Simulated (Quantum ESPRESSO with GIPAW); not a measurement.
## 133Cs and 81Br NMR of CsBr, calculated

Wanted: NMR shieldings for each site of CsBr.

Method: DFT, PBE, plane-wave PAW (pslibrary 1.0.0 recipes), scalar-relativistic, GIPAW; a patched development version of the program, in Quantum ESPRESSO with GIPAW 8.0dev (patched build).

Report form: the programs' logs are mostly left out.

### Step 1. The structure

The structure is cubic, space group Pm-3m (No. 221). The conventional cell has a = 4.286 Å, b = 4.286 Å, c = 4.286 Å, α = 90.00°, β = 90.00°, γ = 90.00°. Nearest to Cs lie 8 Br at 3.71 Å. Nearest to Br lie 8 Cs at 3.71 Å. Farther neighbours and most contacts between anions are not listed.

The cell is an entry of the Crystallography Open Database; it need not be the form that is stable at ambient conditions.

A relaxation of the atoms beforehand (Quantum ESPRESSO with GIPAW) moved none by more than 0.003 Å.

### Step 2. The SCF step

First the ground state. The response equations take the occupied wavefunctions as exact, so conv_thr is set much tighter than for an energy. No empty states are asked for: the response is solved without them. The mesh has a spacing of 0.30 Å⁻¹ at most. The PAW files were made with ld1.x from the pslibrary 1.0.0 recipes, with GIPAW reconstruction switched on (the recipe of Cs slightly mended, as the packaged one fails to give a sound file).

Contents of run_scf.py:

```python
from ase import Atoms
from ase.calculators.espresso import Espresso, EspressoProfile

atoms = Atoms(
    ['Cs', 'Br'],
    cell=[
        [4.28600000, 0.00000000, 0.00000000],
        [0.00000000, 4.28600000, 0.00000000],
        [0.00000000, 0.00000000, 4.28600000],
    ],
    scaled_positions=[
        [0.00000000, 0.00000000, 0.00000000],
        [0.50000000, 0.50000000, 0.50000000],
    ],
    pbc=True,
)
atoms.calc = Espresso(
    profile=EspressoProfile(command='mpirun -np 4 pw.x -nk 4', pseudo_dir='./'),
    pseudopotentials={
        'Cs': 'Cs.pbe-spnd-kjpaw_psl.1.0.0-gipaw.UPF',
        'Br': 'Br.pbe-dn-kjpaw_psl.1.0.0-gipaw.UPF',
    },
    input_data={
        'control': {'calculation': 'scf', 'prefix': 'x', 'outdir': './tmp/'},
        'system': {'ecutwfc': 65, 'ecutrho': 390, 'nbnd': 13},
        'electrons': {'conv_thr': 1.0e-10, 'mixing_beta': 0.7, 'electron_maxstep': 100},
    },
    kpts=(5, 5, 5),
    koffset=(1, 1, 1),
)
print('energy', atoms.get_potential_energy(), 'eV')
```

ASE writes espresso.pwi from it and starts pw.x, whose log goes to espresso.pwo.

Contents of espresso.pwi:

```
&CONTROL
   calculation      = 'scf'
   outdir           = './tmp/'
   prefix           = 'x'
   pseudo_dir       = './'
/
&SYSTEM
   nbnd             = 13
   ecutwfc          = 65
   ecutrho          = 390
   ntyp             = 2
   nat              = 2
   ibrav            = 0
/
&ELECTRONS
   electron_maxstep = 100
   conv_thr         = 1e-10
   mixing_beta      = 0.7
/
&IONS
/
&CELL
/
&FCP
/
&RISM
/
ATOMIC_SPECIES
Cs 132.90545196 Cs.pbe-spnd-kjpaw_psl.1.0.0-gipaw.UPF
Br 79.904 Br.pbe-dn-kjpaw_psl.1.0.0-gipaw.UPF

K_POINTS automatic
5 5 5  1 1 1

CELL_PARAMETERS angstrom
4.28600000000000 0.00000000000000 0.00000000000000
0.00000000000000 4.28600000000000 0.00000000000000
0.00000000000000 0.00000000000000 4.28600000000000

ATOMIC_POSITIONS angstrom
Cs 0.0000000000 0.0000000000 0.0000000000  
Br 2.1430000000 2.1430000000 2.1430000000
```

The run is started by

```sh
$ python run_scf.py
```

The job ended after 8.2 s (4 MPI ranks of Arm Neoverse V2, shared host; peak memory 0.55 GiB).

It converged in 9 cycles to an estimated accuracy of 1e-11 Ry, on 10 irreducible k-points.

### Step 3. Magnetic response

A uniform field breaks periodicity, so gipaw.x applies it as a wave of small q and takes the limit. It solves for the first-order states, builds the induced current and gets the field at each nucleus by Biot–Savart; the PAW spheres add what the smooth waves miss near the nuclei. pawproj makes the reconstruction use the PAW data sets' own projectors.

Contents of nmr.in:

```
&inputgipaw
  job = 'nmr'
  prefix = 'x'
  tmp_dir = './tmp/'
  restart_mode = 'from_scratch'
  verbosity = 'low'
  q_gipaw = 0.01
  spline_ps = .true.
  conv_threshold = 1.0d-11
  use_nmr_macroscopic_shape = .false.
  pawproj(1) = .true.
  pawproj(2) = .true.
/
```

The run is started by

```sh
$ mpirun -np 4 gipaw.x -in nmr.in > nmr.out
```

Elapsed: 63 s, on 4 MPI ranks; peak memory 0.39 GiB; 4.2 min of CPU time.

The f-sum rule is met to 0.0031 of 20.3 (0.02 %). Converged shieldings require that this miss be small, but a small miss does not prove them. This build smooths some augmentation functions of the files as it reads them, which, it says, moves results; by how much was not measured here.

From the symmetric part of each tensor, with principal values σ11 ≤ σ22 ≤ σ33: σ_iso is their mean, the span is σ33 − σ11 and the skew 3(σ_iso − σ22)/span. (gipaw.x prints an anisotropy in another convention.)

| site | atom no. | atoms in cell | σ_iso (ppm) | span (ppm) | skew |
| --- | --- | --- | --- | --- | --- |
| Cs | 1 | 1 | 5332 | 0 | - |
| Br | 2 | 1 | 2378 | 0 | - |

The macroscopic shape term is switched off. For a spherical sample the valence susceptibility of this run would add about 9 ppm to every site, a rough estimate, since the susceptibility converges slowly and lacks part of the PAW terms. Differences within the crystal don't depend on it, but shieldings of different compounds can't be compared to better than a few ppm without it.

Cs and Br sit on cubic site symmetry, where the tensor must be isotropic.

How the isotropic values are made up (ppm). The core part is that of the free atom's core; bare is the current of the smooth valence states; the last two are what the PAW spheres add to the diamagnetic and the paramagnetic current:

| site | core | bare | reconstruction, dia | reconstruction, para |
| --- | --- | --- | --- | --- |
| Cs | 5984.7 | 90.2 | -22.7 | -720.2 |
| Br | 2721.4 | 95.3 | 341.1 | -779.8 |

### Step 4. NMR parameters by site

Covalently bonded atoms count as neighbours within 1.18 times the sum of their radii. Otherwise a cation's neighbours lie within 1.2 times its shortest bond (1.3 for large cations, each anion's radius taken off where they differ), and an anion's are the cations that count it.

```csv
site,atom no.,atoms in cell,surroundings,bonds (Å),σ_iso (ppm)
Cs,1,1,CsBr8,3.712,5332
Br,2,1,bound to Cs8,3.712,2378
```

### Step 5. What the settings change

Each row names what was changed: another mesh tests the sampling of the zone; another functional shows how far the paramagnetic term hangs on the exchange-correlation form; another cutoff tests the basis.

Changes of σ_iso (ppm) against the run above (PBE, cutoffs 65 and 390 Ry, mesh 5×5×5, 4.7 min). Times are CPU times of pw.x and gipaw.x together, on 4 MPI ranks of Arm Neoverse V2, shared host; on a shared host they are rough. A run is marked as doubtful where the f-sum miss passes 0.015 electrons, or that much for each three atoms in larger cells (with Tl, Pb, Hg, Bi or Sn a third of that, or a mesh spacing over 0.26 Å⁻¹), or where the susceptibility is unphysically large.

```csv
run,CPU time,f-sum miss,Cs,Br
mesh 6×6×6,4.8 min,6.0e-4,-3.4,-5.9
LDA,4.8 min,0.0041,-92.6,-107.6
cutoffs 45 and 290 Ry (coarse on purpose),2.4 min,0.014,+2.3,-60.6
mesh 3×3×3 (marked),2 min,0.081,+66.7,+81.0
Wu-Cohen,4.7 min,0.0036,-37.7,-43.4
```

The largest move is -107.6 ppm, on Br, from LDA.

### Step 6. A bad input

One more run, with a slip of the kind that is easily made.

Contents of scf.in:

```
&control
  calculation = 'scf'
  prefix = 'x'
  outdir = './tmp/'
  pseudo_dir = './'
/
&system
  ibrav = 0
  nat = 2
  ntyp = 2
  ecutwfc = 65
  ecutrho = 390
  nbnd = 13
/
&electrons
  conv_thr = 1.0d-10
  mixing_beta = 0.7
  electron_maxstep = 100
/
ATOMIC_SPECIES
  Cs 132.905 Cs.pbe-spnd-kjpaw_psl.1.0.0-gipaw.UPF
  Br 79.904 Br.pbe-dn-kjpaw_psl.1.0.0-gipaw.UPF
CELL_PARAMETERS angstrom
  4.28600000 0.00000000 0.00000000
  0.00000000 4.28600000 0.00000000
  0.00000000 0.00000000 4.28600000
ATOMIC_POSITIONS crystal
  Cs 0.00000000 0.00000000 0.00000000
  Br 0.50000000 0.50000000 0.50000000
K_POINTS automatic
  5 5 5 1 1 1
```

The run is started by

```sh
$ mpirun -np 4 pw.x -nk 4 -in scf.in > scf.out
```

This SCF reached its threshold; then the response:

nmr.in, as its differences from that of step 3:

```diff
@@ -8,3 +8,3 @@
   spline_ps = .true.
-  conv_threshold = 1.0d-11
+  conv_threshold = 0.01
   use_nmr_macroscopic_shape = .false.
```

The run is started by

```sh
$ mpirun -np 4 gipaw.x -in nmr.in > nmr.out
```

Run time: 25 s. Hardware: 4 MPI ranks; peak memory 0.39 GiB.

The run ends without an error, but the fault (a loose response threshold) moves σ_iso of Br by +13818.0 ppm (both without the shape term); the f-sum rule is missed by 0.27 electrons. Its numbers are not to be used. The first-order states are not solved.

### Step 7. Outcome

| Item | Value |
| --- | --- |
| 133Cs shielding without shape term | 5332 ppm |
| 81Br shielding without shape term | 2378 ppm |

What this shows: 133Cs has one site (CsBr8), with isotropic shielding 5332 ppm (shape term left out). A shift needs a reference, δ = σ_ref − σ, fixed on measured compounds; for 133Cs of this kind at this level too few were at hand, or they scattered too widely about a line, so none is given. Going to mesh 6×6×6 changes no isotropic shielding by more than 6 ppm, a first measure of the error left in that respect. A higher cutoff was not carried through on these files. The cheaper run with cutoffs 45 and 290 Ry takes about 50 % of the time and is off by 2.3 ppm on Cs, and by 60.6 ppm at most. The largest change with the functional is 107.6 ppm in absolute shielding; part of that drops out once each functional has its own reference line. Spin-orbit coupling is missing, which matters for Cs. The scalar-relativistic files are used with non-relativistic response operators, which weighs most on the heavy atoms' own shieldings. This build of gipaw.x prints that it is not audited and that its numbers are no references by themselves. It also reports spline_ps as false although the input sets it; why was not traced.

[Logs are printed without paths, hosts, clocks, repeated set-up lines and the standing remarks that a program may print on its own settings, such as how far it seeks lower states.]

[Hosts, paths, dates, database ids (printed as entryN), source tags and the programs' standing remarks are cut or masked in the printed files.]

[Where no reference line passes its bar on scatter, no shift is given, so a measured shift of this compound may stand uncompared.]
